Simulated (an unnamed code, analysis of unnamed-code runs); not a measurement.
# Li2O (Fm-3m): V_O (F centre), q = 0, part 2 of 2

Aim: the structure, spin and electronic states of V_O (F centre) in Li2O (Fm-3m) with charge 0. The model is a cell of 108 host atoms with 1 O taken out.

unnamed code; plane-wave PAW DFT, LDA; relaxation and single points of a defect supercell.

So far: Set-up; Relaxation, LDA.

## (3) Single point on the relaxed structure

Level of this step: plane-wave PAW DFT, LDA; single point of a neutral defect supercell on the structure relaxed with LDA (unnamed code).

This run also reports how far each state near the gap is spread.

q0.point/input.yaml reads:

```yaml
crystal:
  checkpoint: "../q0.relax_smeared.run"
  host: checkpoint
basis:
  ecutwfc: 420
  xc_grid: 2
hamiltonian:
  xc: lda
kpoints:
  mp_grid: { grid: [1, 1, 1] }
scf:
  occupations: { method: fermi_dirac, width: 0.01 }
  max_iter: 80
output:
  forces: true
  eigenvalues: true
  charged_corrections:
    epsilon: 2.93
    static_epsilon: 6.74
    defect_position: [0.666667, 0.333333, 0.5]
  eigenstates: { localisation: true }
  populations: true
  band_densities: [{ bands: [v1, v1] }, { bands: [c1, c1] }]
  write_density: true
  write_potential: true
  volumetric_format: npy
checkpoint:
  write: "../q0.point.run"
  compress: false
  write_wavefunctions: false
  write_every: 100000
```

Command:

```console
$ dft run input.yaml --threads 4 --pin off --max-ram 7536MiB --backend cpu --events-out ev --progress --plain --runs-dir out
```

Numbers of over 12 decimals in the logs are rounded to 6 here.

Output:

```text
[...]
crystal.checkpoint: the structure is that of <dir>, a `relax` run, at its step 6: its result, under lda at a charge of 0 e; 107 atoms read, 0 with a starting moment; no density is read with it (checkpoint.read); crystal.structure_sha256 for this input is
[...]
Crystal: 107 atoms, lattice volume = 816.799 Å³
Basis set: ecut = 420 eV, 15989 PW (Γ), exchange–correlation on 128×128×180 points (8 copies of the dense FFT grid, shifted against one another)
Bands: 320, of which v1, the nominal top of the filled ones, is band 213 counted from 1 (212 counted from 0)
Symmetry: 1 space group operations
[...]
k-points: 1
[...]
SCF iter   1: F=—  HF=-34070.155328 eV  |F-HF|=—  |Δ(HF+E_count)|=         —  Δρ=1.66e-2  dr2=2.20e0  ethr=1.77e-3  ⟨swp⟩=5.0  Hψ=1245  notcnv=0  defer=63
[...]
SCF iter   8: F=-34069.157648 eV  HF=-34069.157648 eV  |F-HF|=3.00e-8  |Δ(HF+E_count)|=   2.62e-7  Δρ=1.99e-6  dr2=4.43e-8  ethr=2.35e-11  ⟨swp⟩=22.0  Hψ=3101  notcnv=0
SCF 1 converged in 8 iterations: F = -34069.157648 eV  dr2 = 4.43e-8
[...]
SCF converged after 8 iterations
Free energy (F): -34069.157648 eV
[...]
Internal energy: -34069.157648 eV  (E = F + TS)
E sigma→0 (E₀):  -34069.157648 eV
Fermi energy:    7.300439 eV
[...]
--- Forces (eV/Å), atoms counted from 1 ---
  atom   1  Li     0.00061087    -0.00092958     0.00051879
  atom   2  Li     0.00028644    -0.00103433    -0.00158763
  [... 37 atoms left out ...]
  atom  40  Li    -0.00068757    -0.00034253     0.00009949
  [... 2 atoms left out ...]
  atom  43  Li     0.00106847    -0.00183612     0.00316697
  [... 8 atoms left out ...]
  atom  52  Li     0.00059725     0.00204721    -0.00154531
  [... 3 atoms left out ...]
  atom  56  Li     0.00100821     0.00020441     0.00104391
  [... 12 atoms left out ...]
  atom  69  O      0.00112188    -0.00094507     0.00032005
  [... 6 atoms left out ...]
  atom  76  Li    -0.00012444    -0.00138205    -0.00116412
  [... 3 atoms left out ...]
  atom  80  Li    -0.00104966     0.00146751    -0.00103043
  [... 8 atoms left out ...]
  atom  89  Li     0.00019893    -0.00159064    -0.00086120
  [... 2 atoms left out ...]
  atom  92  Li     0.00283603     0.00119932     0.00109534
  [... 11 atoms left out ...]
  atom 104  O     -0.00022161    -0.00047853     0.00013407
  [... 3 atoms left out ...]
  max |Σ_I F_I| component: 3.49e-6 eV/Å
--- Band table (eV) ---
[...]
--- Löwdin populations: 107 sites ---
  site symbol       q [e]
     0     Li      2.2777
     1     Li      2.2776
  [... 37 atoms left out ...]
    39     Li      2.3932
  [... 2 atoms left out ...]
    42     Li      2.3717
  [... 8 atoms left out ...]
    51     Li      2.3913
  [... 3 atoms left out ...]
    55     Li      2.3922
  [... 12 atoms left out ...]
    68      O      7.2854
  [... 6 atoms left out ...]
    75     Li      2.3913
  [... 3 atoms left out ...]
    79     Li      2.3925
  [... 8 atoms left out ...]
    88     Li      2.3726
  [... 2 atoms left out ...]
    91     Li      2.3944
  [... 11 atoms left out ...]
   103      O      7.2853
  [... 3 atoms left out ...]
  spilling = 0.014559 (of n_electrons = 426.000000)
--- Band densities, each state counted as filled ---
  window                                       electrons  max residual (eV)  cut levels
  bands: [v1, v1]                               2.000000            7.0e-10           0
  bands: [c1, c1]                               2.000000             7.0e-5           0
```

It took 5.1 s on 4 threads of Intel Xeon 6975P-C (Granite Rapids), shared host; peak memory 1.1 GiB; 18 s of CPU time.

In the SCF lines HF is the Harris–Foulkes energy and dr2 the Hartree energy of the density residual, in eV; the loop may stop once dr2 is under the threshold and the program's other checks hold. Hψ counts applications of the Hamiltonian.

States next to the filling edge at the first k-point, on the run's own zero (eigenstates.tsv). The participation number counts the atoms that a state is spread over, of 107; bands count from 0.

| spin | band | energy (eV) | occupation | participation | largest share on | share |
| --- | --- | --- | --- | --- | --- | --- |
| both | 207 | 2.762 | 2.00 | 24.2 | O42 | 0.05 |
| both | 208 | 2.762 | 2.00 | 24.2 | O42 | 0.05 |
| both | 209 | 3.006 | 2.00 | 41.3 | O39 | 0.04 |
| both | 210 | 3.006 | 2.00 | 41.2 | O39 | 0.04 |
| both | 211 | 3.008 | 2.00 | 42.1 | O3 | 0.03 |
| both | 212 | 5.896 | 2.00 | 12.0 | Li92 | 0.10 |
| both | 213 | 8.705 | 0.00 | 66.7 | Li43 | 0.04 |
| both | 214 | 8.852 | 0.00 | 87.4 | Li43 | 0.03 |
| both | 215 | 8.907 | 0.00 | 97.8 | Li41 | 0.01 |
| both | 216 | 9.014 | 0.00 | 74.9 | Li56 | 0.03 |
| both | 217 | 9.043 | 0.00 | 86.8 | Li94 | 0.02 |

Under LDA at the zone centre alone, the highest filled state is spread over 12 of 107 atoms, and the lowest empty one, 2.81 eV above it, is spread over 67 of 107 atoms.

Valence electrons by atom (Löwdin), nearest atoms first, with the excess over far atoms of the same element, which can also hold differences between inequivalent host sites (the log counts sites from 0):

| atom | distance from the centre (Å) | electrons | excess |
| --- | --- | --- | --- |
| Li43 | 2.02 | 2.372 | 0.093 |
| Li56 | 2.03 | 2.392 | 0.114 |
| Li92 | 2.03 | 2.394 | 0.116 |
| Li89 | 2.03 | 2.373 | 0.094 |
| Li52 | 2.03 | 2.391 | 0.113 |
| Li80 | 2.03 | 2.393 | 0.114 |
| Li40 | 2.03 | 2.393 | 0.115 |
| Li76 | 2.04 | 2.391 | 0.113 |

Smooth density of the highest filled band in the ac plane at fractional y = 0.333, through the centre, with atoms of O within 0.45 Å of it.

Values in Å⁻³, 13 rows by 16 columns, each cell a mean:
```
0.00 0.00 0.00 0.00 0.00 0.00 0.00 0.00 0.00 0.00 0.00 0.00 0.00 0.00 0.00 0.00
0.00 0.00 0.00 0.00 0.00 0.00 0.00 0.00 0.00 0.00 0.00 0.00 0.00 0.00 0.00 0.00
0.00 0.00 0.00 0.00 0.01 0.01 0.00 0.00 0.00 0.00 0.01 0.01 0.00 0.00 0.00 0.00
0.00 0.00 0.00 0.00 0.00 0.02 0.02 0.00 0.00 0.00 0.02 0.01 0.00 0.00 0.00 0.00
0.00 0.00 0.00 0.00 0.00 0.00 0.00 0.01 0.03 0.03 0.02 0.01 0.00 0.00 0.00 0.00
0.00 0.00 0.00 0.00 0.00 0.00 0.00 0.02 0.07 0.09 0.10 0.07 0.03 0.01 0.00 0.00
0.01 0.01 0.00 0.00 0.01 0.02 0.01 0.01 0.05 0.09 0.12 0.12 0.09 0.04 0.01 0.02
0.00 0.00 0.00 0.00 0.00 0.00 0.00 0.00 0.01 0.03 0.07 0.09 0.08 0.05 0.01 0.00
0.00 0.00 0.00 0.00 0.00 0.00 0.00 0.00 0.00 0.00 0.01 0.02 0.02 0.01 0.00 0.00
0.01 0.00 0.00 0.00 0.00 0.00 0.00 0.00 0.00 0.00 0.02 0.01 0.00 0.00 0.00 0.02
0.01 0.01 0.00 0.00 0.00 0.00 0.00 0.00 0.00 0.00 0.01 0.01 0.00 0.00 0.00 0.00
0.00 0.00 0.00 0.00 0.00 0.00 0.00 0.00 0.00 0.00 0.00 0.00 0.00 0.00 0.00 0.00
0.00 0.00 0.00 0.00 0.00 0.00 0.00 0.00 0.00 0.00 0.00 0.00 0.00 0.00 0.00 0.00
```
Columns run along a (9.5 Å), rows up along c (12.7 Å). Atoms in or near the plane, at fractional coordinates: O at (0.00, 0.00), O at (0.00, 0.25), O at (0.00, 0.50), O at (0.00, 0.75), O at (0.33, 0.00), O at (0.33, 0.25), O at (0.33, 0.50), O at (0.33, 0.75), O at (0.67, 0.00), O at (0.67, 0.25), O at (0.67, 0.75).

Smooth density of the lowest empty band in the ac plane at fractional y = 0.333, through the centre, with atoms of O within 0.45 Å of it.

Ten steps, logarithmic in the rise over the least value, from '_' (0.00 × 1e-2 Å⁻³) to '@' (6.55 × 1e-2 Å⁻³), each cell a mean:
```
________............--::__________..++**--__________..
..____..--====--::..__....__________..::::____..::::..
::..__..--==++++==::..________________________::------
::::..__::====++==--..__________::::::..________....::
..________::--====..____________--++++::..________::::
++::__________::++##**::________::****--________..==**
==--..________::**@@@@++________::**%%**--________..==
....__________....====----==----::..----::______......
--==----::____::--====++********++++==--::..______::--
========--::____::--++**##########**++====--::..____::
----==--::......::::::==****##****++==--::......::::..
==--::..______..--**++..::======--::..__..::::....==**
++::____..::::------==--..________..--==++++++++--::==
........::--======::........::----==++****######**++--
--::____::--======--::____..::--====++**########****++
--::..__....::::----::..________..::--==++++**++++----
++::____________........______..==**==......::::::++##
@@++..________..==**==..________--##%%++..______::##@@
----....________::++++--________..==##==..________..--
--====--::____........__________..::====::__________..
--==++==--::__..::--::::....______......____________::
--====++==::..__..::----::..____..__________________..
..::------::..______........__..====..__________....__
......__________..::::________..==**++--..________::--
```
Columns run along a (9.5 Å), rows up along c (12.7 Å). Atoms in or near the plane, at fractional coordinates: O at (0.00, 0.00), O at (0.00, 0.25), O at (0.00, 0.50), O at (0.00, 0.75), O at (0.33, 0.00), O at (0.33, 0.25), O at (0.33, 0.50), O at (0.33, 0.75), O at (0.67, 0.00), O at (0.67, 0.25), O at (0.67, 0.75).

Electrostatic potential energy in the ac plane at fractional y = 0.333, through the centre, with atoms of O within 0.45 Å of it. With pseudopotentials it is smooth inside the atoms' cores, unlike the true potential.

Ten even steps from '0' (-37 eV) to '9' (8 eV), each cell a mean:
```
016999984016999984016999984
879997789879997799879997789
999998889999998889999998889
997789999998789999997789999
799889964799889964699889964
038999940038999940038999940
016999984117999984116999984
879998799889998899889998799
999998889999999899999998889
997789999998899999998789999
799889965799899999999889965
038999940049999999999999940
016999983016999999999999984
879998799879998899999998889
999998889999998889999999889
998789999998789999998899999
799889965799889965799889975
038999940038999940048999940
016999984016999983016999984
878998789879997799879998799
999998889999998889999998889
997789999997789999997789999
799889965799889965799889965
038999940038999940038999940
```
Columns run along a (9.5 Å; values clipped at the 3rd and 97th percentile), rows up along c (12.7 Å). Atoms in or near the plane, at fractional coordinates: O at (0.00, 0.00), O at (0.00, 0.25), O at (0.00, 0.50), O at (0.00, 0.75), O at (0.33, 0.00), O at (0.33, 0.25), O at (0.33, 0.50), O at (0.33, 0.75), O at (0.67, 0.00), O at (0.67, 0.25), O at (0.67, 0.75).

From the caveats of place-levels on the LDA run of this state at the zone centre alone, each cut to its opening words:

- charge 0: its only k-point is the zone centre, where a defect's energies can be off by tenths of an eV or more

## (4) What came out

| Property | Result |
| --- | --- |
| charge | 0 |
| total moment | none, the run has no spin polarisation |
| energy gained in the first finished relaxation of this state as set up | 1.18 eV, from the randomly displaced start |
| largest displacement from the ideal sites | 0.09 Å |
| atoms nearest to the centre | Li 2.02, Li 2.03, Li 2.03, Li 2.03, Li 2.03, Li 2.03, Li 2.03, Li 2.04 Å |
| highest filled state at the first k-point | spread over 12 of 107 atoms |
| lowest empty state at the first k-point | 2.81 eV above it, spread over 67 of 107 atoms |

In words: At charge 0 the cell relaxes by 1.18 eV from its start (a figure that depends in part on that start) in its first finished relaxation; after the last one (LDA) atoms stand up to 0.09 Å from the ideal sites; at the first k-point the highest filled state is spread over 12 of 107 atoms and the lowest empty one lies 2.81 eV above it. place-levels (LDA) holds charge 0 at 0 μB, and puts (+1/0) at 2.51 eV above the valence top, with a gap of 4.96 eV. The energy fell by 1.176 eV from the randomly displaced start; against the sites as typed, Li76 ends farthest off, by 0.09 Å, once the mean shift is taken out. Keep in mind: sampling at the zone centre alone can move energies of charged and open-shell states by tenths of an eV or more in cells of this size; LDA makes the gap too small and tends to spread out bound carriers.

[Logs are printed without paths, hosts, clocks, repeated set-up lines and the standing remarks that a program may print on its own settings, such as how far it seeks lower states.]

[Hosts, paths, dates, database ids (printed as entryN), source tags and the programs' standing remarks are cut or masked in the printed files.]

[A defect's name tells the site on which it was built; relaxed atoms can leave that site.]

[For some hosts the program warned that the k-mesh of the response run may be too coarse for force constants and the static dielectric constant; such warnings are not shown here.]
